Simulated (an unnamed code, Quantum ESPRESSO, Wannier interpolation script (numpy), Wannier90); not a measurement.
# Berry curvature and Hall response of FeO, part 3 of 3

Aim: the intrinsic anomalous Hall and Nernst conductivities of FeO, and how far they are converged.

Quantum ESPRESSO and Wannier90; PBEsol, plane waves, spinors with spin–orbit coupling; Wannier interpolation.

So far. Step 2 (The state with spin–orbit coupling): The run ends ferromagnetic, in the typed pattern.

The database entry behind the starting cell differs from later determinations by our own check (inexact against later determinations), so it need not match the best structure at ambient conditions.

## (10) Berry-phase sums

Level of this step: Wannier interpolation of PBEsol plane-wave DFT on spinors with spin-orbit coupling, PseudoDojo norm-conserving fully relativistic potentials; rigid bands, intrinsic parts; majority spin along the axis (Wannier interpolation script (numpy)).

Now the model is summed over the zone. Several meshes show the convergence; the finer ones use the symmetry of the state to skip equivalent points.

A script takes Wannier90's subspace and gauge as they are, with no iterations of its own, and reads the exact spin matrices. Pairs of states closer than 0.02 eV are damped in the spin and orbital sums (the key broadening serves the optics alone). Meshes are rounded to multiples of the Wannier mesh, and the results are averaged over the point group, which imposes its zeros and equalities. Vectors are given as (σ_yz, σ_zx, σ_xy). The axis is that of the majority spin, which the programs print as a positive magnetization (up less down electrons); the magnetic moment of electrons points against their spin, so papers that count along it give the other sign.

berry.in reads:

```
seed = w
model = wannier90
reduce_mesh = true
fermi_energy = 14.56615
temperature = 300
threads = 4
electrons = 14
moments = 0.000 -0.000 3.454  0.000 -0.000 0.323
meshes = 42 42 42  84 84 84  126 126 126
outer_window = -6.41 35.12
frozen_window = -6.41 15.11
broadening = 0.05
plane = -0.5 -0.5 -0.0  1 0 0  0 1 0
plane_points = 61
node_window = 0.2
node_mesh = 14
```

Run with:

```sh
$ python berry.py berry.in
```

Output:

```text
Wannier interpolation of Berry-phase quantities

 bands 32, functions 20, k-points 216 (6 6 6), neighbours 8
 states in the outer window: 27 to 31; frozen: 14 to 19
 subspace: Omega_I = 12.4039 A^2 [...]; least singular value of the projections 3.37e-01; [...]; share on the trial orbitals 0.9940
 total spread 15.3809 A^2
   n      centre (A)                     spread (A^2)
   1    0.0000    0.0000    0.0000     2.0005
   2    0.0000    0.0000    0.0000     2.0764
   3    0.0000    0.0000    0.0000     0.4757
   4    0.0000    0.0000    0.0000     0.4988
   5    0.0000    0.0000    0.0000     0.5251
   6    0.0000    0.0000    0.0000     0.6537
[...]
sums are averaged over 16 operations of the point group (8 with time reversal)
 Fermi level of the model for 14 electrons at 300 K: 14.5586 eV (-8 meV from the typed one)
 model ready after 7 s

 anomalous Hall conductivity at the Fermi level (S/cm)
   mesh            T = 0: yz          zx          xy    |  T: yz          zx          xy       seconds   points summed
   42   42   42          0.0         0.0      -179.5  |         0.0         0.0      -181.5      13.6     74088
   84   84   84          0.0         0.0      -237.9  |         0.0         0.0      -222.3       9.5     52704
  126  126  126          0.0         0.0      -180.7  |         0.0         0.0      -215.3      28.3    156816
 mesh 42 42 42: spin Hall z:xy x:yz y:zx     -83.2       7.3      14.5; orbital    -297.2    -279.1    -295.1; Nernst   0.000   0.000   0.589
 mesh 84 84 84: spin Hall z:xy x:yz y:zx     -88.6       7.3      14.9; orbital    -300.6    -270.5    -283.2; Nernst   0.000   0.000  -0.605
 mesh 126 126 126: spin Hall z:xy x:yz y:zx     -86.1       7.1      14.8; orbital    -299.3    -275.5    -287.6; Nernst   0.000   0.000  -0.222
 largest part removed by the averaging on the shifted mesh 42 42 42 (noise of model and mesh): ahc 7, shc 5, ohc 14

 at the Fermi level, T = 300 K: states below 14.000, density of states 1.267 /eV a cell
 anomalous Nernst conductivity yz zx xy (A/(m K)):     0.000     0.000    -0.222
 plasma energies xx yy zz (eV):    4.320    4.320    4.242
 spin moment of the model (muB):    0.000    0.000    3.997
 orbital moment about the atoms (muB):   0.0000   0.0000   0.0768
 spin Hall conductivity ((hbar/e) S/cm); rows current, columns field
   x         0.0        0.0        0.0
             0.0        0.0        7.1
             0.0      -14.8        0.0
   y         0.0        0.0       -7.1
             0.0        0.0        0.0
            14.8        0.0        0.0
   z         0.0      -86.1        0.0
            86.1        0.0        0.0
             0.0        0.0        0.0
 orbital (atom-centred) Hall conductivity ((hbar/e) S/cm); rows current, columns field
   x         0.0        0.0        0.0
             0.0        0.0     -275.5
             0.0      287.6        0.0
   y         0.0        0.0      275.5
             0.0        0.0        0.0
          -287.6        0.0        0.0
   z         0.0     -299.3        0.0
           299.3        0.0        0.0
             0.0        0.0        0.0
[...]
curvature map on 61 x 61 points: largest |Omega| x y z (A^2)      247.6      247.6      197.5

 touching points of neighbouring bands within 0.2 eV: 40 found (5 s; the search isn't exhaustive)
    k (fractional)              lower band  E-EF (eV)  Chern number
   0.0070   0.0070   0.0010       18       0.164 line or unresolved
   0.0471  -0.1521  -0.1050       15      -0.110 line or unresolved
  -0.1521   0.0471  -0.1050       15      -0.110 line or unresolved
  -0.3254  -0.3254  -0.3294       15       0.112 line or unresolved
   0.3254   0.3254   0.3294       15       0.112 line or unresolved
   0.0040  -0.3254   0.0000       15       0.112 line or unresolved
  -0.3254   0.0040   0.0000       15       0.112 line or unresolved
   0.0040   0.0040   0.3294       15       0.112 line or unresolved
  -0.0040  -0.0040  -0.3294       15       0.112 line or unresolved
  -0.4172   0.2518  -0.1654       14      -0.005 line or unresolved
   0.2518  -0.4172  -0.1654       14      -0.005 line or unresolved
  -0.2499   0.4992   0.2493       14      -0.046 line or unresolved
   0.4992  -0.2499   0.2493       14      -0.046 line or unresolved
  -0.4989  -0.2499   0.2512       14      -0.046 line or unresolved
  -0.2499  -0.4989   0.2512       14      -0.046 line or unresolved
   0.2544   0.3907  -0.3550       14       0.032 line or unresolved
   0.3907   0.2544  -0.3550       14       0.032 line or unresolved
  -0.3645   0.2582  -0.1063       14       0.081 line or unresolved
   0.2582  -0.3644  -0.1062       14       0.081 line or unresolved
  -0.2499   0.4923   0.2424       14      -0.046 line or unresolved
   0.4923  -0.2499   0.2424       14      -0.046 line or unresolved
   0.2506   0.4415  -0.3079       14      -0.028 line or unresolved
   0.4415   0.2506  -0.3079       14      -0.028 line or unresolved
  -0.2499  -0.4831   0.2670       14      -0.045 line or unresolved
  -0.4831  -0.2499   0.2670       14      -0.045 line or unresolved
  -0.4864   0.2499  -0.2364       14      -0.045 line or unresolved
   0.2499  -0.4864  -0.2364       14      -0.045 line or unresolved
  -0.4772  -0.2499   0.2728       14      -0.043 line or unresolved
  -0.2499  -0.4772   0.2728       14      -0.043 line or unresolved
   0.2502   0.4542  -0.2956       14      -0.035 line or unresolved
   0.4542   0.2502  -0.2956       14      -0.035 line or unresolved
  -0.4612   0.2501  -0.2111       14      -0.039 line or unresolved
   0.2501  -0.4612  -0.2111       14      -0.039 line or unresolved
   0.2499   0.4987  -0.2514       14      -0.046 line or unresolved
   0.4987   0.2499  -0.2514       14      -0.046 line or unresolved
  -0.2545   0.3895   0.1350       14       0.034 line or unresolved
   0.3895  -0.2545   0.1350       14       0.034 line or unresolved
  -0.4928   0.2499  -0.2429       14      -0.046 line or unresolved
   0.2499  -0.4928  -0.2429       14      -0.046 line or unresolved
  -0.2499  -0.4916   0.2584       14      -0.045 line or unresolved

 done after 66 s
```

Wall time 66 s (4 threads of Arm Neoverse V2, shared host); peak memory 0.36 GiB; 3.9 min of CPU time.

The model follows the run's bands within 0.54 eV of the Fermi energy to 6.2 meV r.m.s. and 32 meV at worst, inside the 50 and 400 meV that were set as limits.

On the meshes from coarse to fine the Hall conductivity along the spin axis at 300 K reads -182, -222 and -215 S/cm. The last step changes it by about 3 %.

On the meshes from coarse to fine the spin Hall component z:xy at 300 K reads -83, -89 and -86 (hbar/e) S/cm. The last step changes it by about 3 %, so at the Fermi energy the sum has settled for this model.

T = 300 K, mesh [126, 126, 126]; the frozen window ends at +0.5 eV, and values beyond are untested. Table of anomalous Hall conductivity, xy by shift of the Fermi energy, zero at the neutral filling:

```csv
shift of the Fermi energy (eV),"anomalous Hall conductivity, xy (S/cm)"
-1.50,-0.9
-1.35,-3.7
-1.20,-1.9
-1.05,-1
-0.95,-7.2
-0.80,-0.9
-0.65,-31.8
-0.50,-168
-0.35,-193
-0.20,-161
-0.05,-206
0.00,-215
0.05,-184
0.20,-170
0.35,-496
0.50,-550
0.65,-258
0.80,-90.9
0.95,76.3
1.05,83.1
1.20,85.4
1.35,101
1.50,77.4
```

T = 300 K, mesh [126, 126, 126]; the frozen window ends at +0.5 eV, and values beyond are untested. Table of spin Hall conductivity, z:xy by shift of the Fermi energy, zero at the neutral filling:

```csv
shift of the Fermi energy (eV),"spin Hall conductivity, z:xy ((hbar/e) S/cm)"
-1.50,-19.1
-1.35,-18.2
-1.20,-18.3
-1.05,-18.6
-0.95,-18.4
-0.80,-18.3
-0.65,-22.8
-0.50,-70.8
-0.35,-81.4
-0.20,-72.5
-0.05,-73.6
0.00,-86.1
0.05,-88.2
0.20,-113
0.35,-258
0.50,-280
0.65,-157
0.80,-63.6
0.95,9.2
1.05,12.9
1.20,13.5
1.35,6.9
1.50,-7
```

The orbital current is built from atom-centred L of all projected shells; its size, and at times its sign, hang on that choice and on the model.

T = 300 K, mesh [126, 126, 126]; the frozen window ends at +0.5 eV, and values beyond are untested. Table of orbital Hall conductivity, z:xy by shift of the Fermi energy, zero at the neutral filling:

```csv
shift of the Fermi energy (eV),"orbital Hall conductivity, z:xy ((hbar/e) S/cm)"
-1.50,-210
-1.40,-200
-1.35,-196
-1.25,-188
-1.20,-184
-1.10,-180
-1.00,-179
-0.95,-179
-0.85,-180
-0.75,-166
-0.70,-138
-0.60,-114
-0.55,-140
-0.45,-204
-0.35,-226
-0.30,-232
-0.20,-249
-0.10,-275
-0.05,-289
0.00,-299
0.05,-312
0.10,-330
0.20,-375
0.30,-470
0.35,-574
0.45,-826
0.55,-1009
0.60,-1087
0.70,-1099
0.75,-1052
0.85,-899
0.95,-804
1.00,-772
1.10,-718
1.20,-666
1.25,-635
1.35,-492
1.40,-398
1.50,-287
```

Sign(Ω) log10(1 + |Ω|/Å²), Ω along z of the filled states over k along [1.0, 0.0, 0.0] and k along [0.0, 1.0, 0.0].

Values, 12 rows by 16 columns, each cell a mean:
```
 0.02  0.02  0.01  0.01  0.01  0.00  0.00  0.00  0.00  0.00  0.00  0.01  0.02  0.02  0.02  0.02
 0.02  0.01  0.01  0.00  0.01  0.00  0.00  0.00 -0.04 -0.02  0.02  0.03  0.03  0.03  0.02  0.02
 0.01  0.01  0.00  0.00 -0.01 -0.35 -0.44 -0.44 -0.15  0.19  0.04  0.04  0.03  0.03  0.03  0.02
 0.00  0.01  0.00 -0.06 -0.21 -0.14  0.00  0.01  0.04  0.17  0.11  0.05  0.04  0.03  0.02  0.01
 0.00  0.00  0.00 -0.59 -0.05  0.01  0.03  0.06  0.08  0.01 -0.03  0.19  0.10  0.02 -0.01  0.00
 0.00  0.00  0.00 -0.58  0.00  0.04  0.08  0.10  0.09  0.08  0.07  0.04  0.01 -0.09 -0.01  0.00
 0.00 -0.01 -0.09  0.01  0.04  0.07  0.08  0.09  0.10  0.08  0.04  0.00 -0.58  0.00  0.00  0.00
 0.00 -0.01  0.02  0.10  0.19 -0.03  0.01  0.08  0.06  0.03  0.01 -0.05 -0.59  0.00  0.00  0.00
 0.01  0.02  0.03  0.04  0.05  0.11  0.17  0.04  0.01  0.00 -0.14 -0.21 -0.06  0.00  0.01  0.00
 0.02  0.03  0.03  0.03  0.04  0.04  0.19 -0.15 -0.44 -0.44 -0.35 -0.01  0.00  0.00  0.01  0.01
 0.02  0.02  0.03  0.03  0.03  0.02 -0.02 -0.04  0.00  0.00  0.00  0.01  0.00  0.01  0.01  0.02
 0.02  0.02  0.02  0.02  0.01  0.00  0.00  0.00  0.00  0.00  0.00  0.01  0.01  0.01  0.02  0.02
```
Columns: k along [1.0, 0.0, 0.0] from -0.5 to 0.5; rows upwards: k along [0.0, 1.0, 0.0] from -0.5 to 0.5.

Touching points found near the Fermi energy:

```csv
k1,k2,k3,lower band of the model,E - EF (eV),Chern number (0: line or unresolved)
0.007,0.007,0.001,18,0.164,0
0.0471,-0.1521,-0.105,15,-0.11,0
-0.1521,0.0471,-0.105,15,-0.11,0
-0.3254,-0.3254,-0.3294,15,0.112,0
0.3254,0.3254,0.3294,15,0.112,0
0.004,-0.3254,0,15,0.112,0
-0.3254,0.004,0,15,0.112,0
0.004,0.004,0.3294,15,0.112,0
-0.004,-0.004,-0.3294,15,0.112,0
-0.4172,0.2518,-0.1654,14,-0.005,0
0.2518,-0.4172,-0.1654,14,-0.005,0
-0.2499,0.4992,0.2493,14,-0.046,0
0.4992,-0.2499,0.2493,14,-0.046,0
-0.4989,-0.2499,0.2512,14,-0.046,0
-0.2499,-0.4989,0.2512,14,-0.046,0
0.2544,0.3907,-0.355,14,0.032,0
0.3907,0.2544,-0.355,14,0.032,0
-0.3645,0.2582,-0.1063,14,0.081,0
0.2582,-0.3644,-0.1062,14,0.081,0
-0.2499,0.4923,0.2424,14,-0.046,0
0.4923,-0.2499,0.2424,14,-0.046,0
0.2506,0.4415,-0.3079,14,-0.028,0
0.4415,0.2506,-0.3079,14,-0.028,0
-0.2499,-0.4831,0.267,14,-0.045,0
-0.4831,-0.2499,0.267,14,-0.045,0
-0.4864,0.2499,-0.2364,14,-0.045,0
0.2499,-0.4864,-0.2364,14,-0.045,0
-0.4772,-0.2499,0.2728,14,-0.043,0
-0.2499,-0.4772,0.2728,14,-0.043,0
0.2502,0.4542,-0.2956,14,-0.035,0
0.4542,0.2502,-0.2956,14,-0.035,0
-0.4612,0.2501,-0.2111,14,-0.039,0
0.2501,-0.4612,-0.2111,14,-0.039,0
0.2499,0.4987,-0.2514,14,-0.046,0
0.4987,0.2499,-0.2514,14,-0.046,0
-0.2545,0.3895,0.135,14,0.034,0
0.3895,-0.2545,0.135,14,0.034,0
-0.4928,0.2499,-0.2429,14,-0.046,0
0.2499,-0.4928,-0.2429,14,-0.046,0
-0.2499,-0.4916,0.2584,14,-0.045,0
```

Lorentzian half width 0.05 eV; sound only where both levels lie in the frozen window. Interband conductivity against photon energy:

```csv
photon energy (eV),Re xx = Re yy (S/cm),Re zz (S/cm),Re xy (S/cm),Im xy (S/cm)
0.0000,2163,2200,-140,0
0.2500,1183,1362,-74,-45
0.5000,582,622,-68,-40
0.7500,628,648,-54,-66
1.0000,384,390,-20,-50
1.2500,461,471,-12,-35
1.5000,504,509,-14,-32
1.7500,447,450,-9,-26
2.0000,381,382,-8,-20
2.2500,313,314,-9,-14
2.5000,262,263,-12,-9
2.7500,259,259,-18,-9
3.0000,259,258,-16,-8
3.2500,136,137,-23,-3
3.5000,412,412,-29,-7
3.7500,791,796,-36,-10
4.0000,1157,1159,-43,-18
4.2500,1529,1531,-40,-22
4.5000,1903,1903,-44,-25
4.7500,2268,2270,-54,-33
5.0000,2714,2714,-65,-50
5.2500,3660,3652,-83,-85
5.5000,4588,4597,-16,-192
5.7500,4107,4121,106,-103
6.0000,3821,3825,74,-37
```

## (11) Spin Hall conductivity by postw90

postw90 gives one component by its own formula, as a check of size and sign.

w.win reads:

```
(the same file with)
berry = true
berry_task = shc
shc_method = qiao
berry_kmesh = 30 30 30
shc_alpha = 1
shc_beta = 2
shc_gamma = 3
kubo_adpt_smr = false
kubo_smr_fixed_en_width = 0.1
fermi_energy_min = 13.5662
fermi_energy_max = 15.5662
fermi_energy_step = 0.1
```

Run with:

```sh
$ OMP_NUM_THREADS=1 mpirun -n 4 postw90.x w > shc.out
```

Output:

```text
[excerpt: banners, tables of k-points and intermediate centres left out]
                                    SYSTEM
                                    ------
                              Lattice Vectors (Ang)
                    a_1     0.000000   2.155400   2.155400
                    a_2     2.155400   0.000000   2.155400
                    a_3     2.155400   2.155400   0.000000
                   Unit Cell Volume:      20.02690  (Ang^3)
                        Reciprocal-Space Vectors (Ang^-1)
                    b_1    -1.457545   1.457545   1.457545
                    b_2     1.457545  -1.457545   1.457545
                    b_3     1.457545   1.457545  -1.457545
 *----------------------------------------------------------------------------*
 |   Site       Fractional Coordinate          Cartesian Coordinate (Ang)     |
 +----------------------------------------------------------------------------+
 | fe   1   0.00000   0.00000   0.00000   |    0.00000   0.00000   0.00000    |
 | o    1   0.50000   0.50000   0.50000   |    2.15540   2.15540   2.15540    |
 *----------------------------------------------------------------------------*
 *-------------------------------- POSTW90 -----------------------------------*
 |  Number of Wannier Functions               :                20             |
 |  Number of electrons per state             :                 1             |
 |  Scissor shift applied to conduction bands :             0.000             |
 |  Number of valence bands                   :       not defined             |
 |  Fermi energy     :      21 steps from   13.566 to   15.566 eV             |
 |  Output verbosity (1=low, 5=high)          :                 1             |
 |  Timing Level (1=low, 5=high)              :                 1             |
[... cut ...]
 +----------------------------------------------------------------------------+
 | Completeness relation is fully satisfied [Eq. (B1), PRB 56, 12847 (1997)]  |
 +----------------------------------------------------------------------------+
 |                  b_k Vectors (Ang^-1) and Weights (Ang^2)                  |
 |                  ----------------------------------------                  |
 |            No.         b_k(x)      b_k(y)      b_k(z)        w_b           |
 |            ---        --------------------------------     --------        |
 +----------------------------------------------------------------------------+
 |                           b_k Directions (Ang^-1)                          |
 |                           -----------------------                          |
 |            No.           x           y           z                         |
 |            ---        --------------------------------                     |
 +----------------------------------------------------------------------------+
 Reading restart information from file w.chk :
 written on   at 23:52:14 ... done
 Reading overlaps from w.mmn in get_AA_R
 Reading spin matrices from w.spn in get_SS_R : Created
 Reading spin matrices from w.spn in get_SHC_R : Created
 Reading overlaps from w.mmn in get_SHC_R
 Properties calculated in module  b e r r y
   * Spin Hall Conductivity
     Qiao's SHC (Phys.Rev.B 98.214402)
     Fermi energy scan
 Calculation started
   k-points       wall      diff
 Interpolation grid: 30 30 30
 Using fixed smearing
       fixed smearing width    0.100 eV
 Output data files related to Spin Hall conductivity:
   * w-shc-fermiscan.dat
 All done: postw90 exiting
```

T = 0 K, mesh [30, 30, 30]; the frozen window ends at +0.5 eV, and values beyond are untested. Table of spin Hall conductivity, z:xy by shift of the Fermi energy, zero at the Fermi energy typed for the model:

```csv
shift of the Fermi energy (eV),"spin Hall conductivity, z:xy ((hbar/e) S/cm)"
-1.000,-17.8
-0.900,-14.3
-0.800,-20.2
-0.700,10
-0.600,-17.1
-0.500,-26.4
-0.400,-47
-0.300,-59.9
-0.200,-49.8
-0.100,-29.6
0.000,-64.9
0.100,-50.7
0.200,-73.3
0.300,-124
0.400,-205
0.500,-186
0.600,-143
0.700,-93.7
0.800,-36
0.900,-10.4
1.000,-5.2
```

The scan is centred on the Fermi energy typed for the model. At zero temperature and on this coarse mesh it is a rough check: at zero shift it gives -64.9, and the dense sum at 300 K gave -86.1 for this component. The two also damp close pairs of states differently (0.1 and 0.02 eV), which matters where spin–orbit splittings are that small.

## (12) Size in conductance quanta

The volume an atom is 10.01 Å³, and its cube root, d = 2.16 Å, serves as a length scale. One conductance quantum over that length gives (e²/h)/d = 3.874×10⁻⁵ S / 2.16×10⁻⁸ cm = 1794 S/cm. The computed -215 S/cm is -0.12 of that. For a sample with a resistivity of 50 μΩ cm (σ = 2×10⁴ S/cm, a value assumed for the example) the Hall angle would be -215/20000 = -1.1 %.

## (13) Results

- state: ferromagnetic
- anomalous Hall conductivity at 300 K (yz, zx, xy): 0, 0, -215 S/cm
- anomalous Nernst conductivity at 300 K: 0, 0, -0.22 A/(m K), in doubt
- spin Hall conductivity z:xy (spin:current,field) at 300 K: -86 (hbar/e) S/cm
- Wannier functions: 20, miss along the path 6.2 meV r.m.s. near the Fermi energy

What this shows: At 300 K the intrinsic Hall conductivity along the spin axis is -215 S/cm. The spin Hall conductivity z:xy is -86 (hbar/e) S/cm, a small value. In doubt: the Nernst value (not converged in the mesh). A shift of the Fermi energy by ±0.1 eV moves the largest component between -215 and -139 S/cm. The curvature on the map reaches about 198 Å². In the results only the spin Hall component with the spin along the moments is given; where spin–orbit splittings are small, it also hangs on the damping of close pairs (0.02 eV here). Only the intrinsic part is computed; wherever there are carriers, scattering adds side-jump and skew parts of either sign. The typed magnetic state was kept; it was not shown to be the lowest, and a real sample may order otherwise. Without a Hubbard U, semilocal functionals describe the d shells of such compounds poorly.

[Logs and program files are shortened in this print: banners, set-up blocks, solver, clock and traceback lines can be left out without a mark of their own.]

[Logs are printed without paths, hosts, clocks, repeated set-up lines and the standing remarks that a program may print on its own settings, such as how far it seeks lower states.]

[Hosts, paths, dates, database ids (printed as entryN), source tags and the programs' standing remarks are cut or masked in the printed files.]

[Where a cell is said to come from a database of computed structures, the database is the Materials Project.]

[Lattice constants of own cells that a recipe calls measured were typed without a cited source.]

[This study's Quantum ESPRESSO runs used version 7.5.]
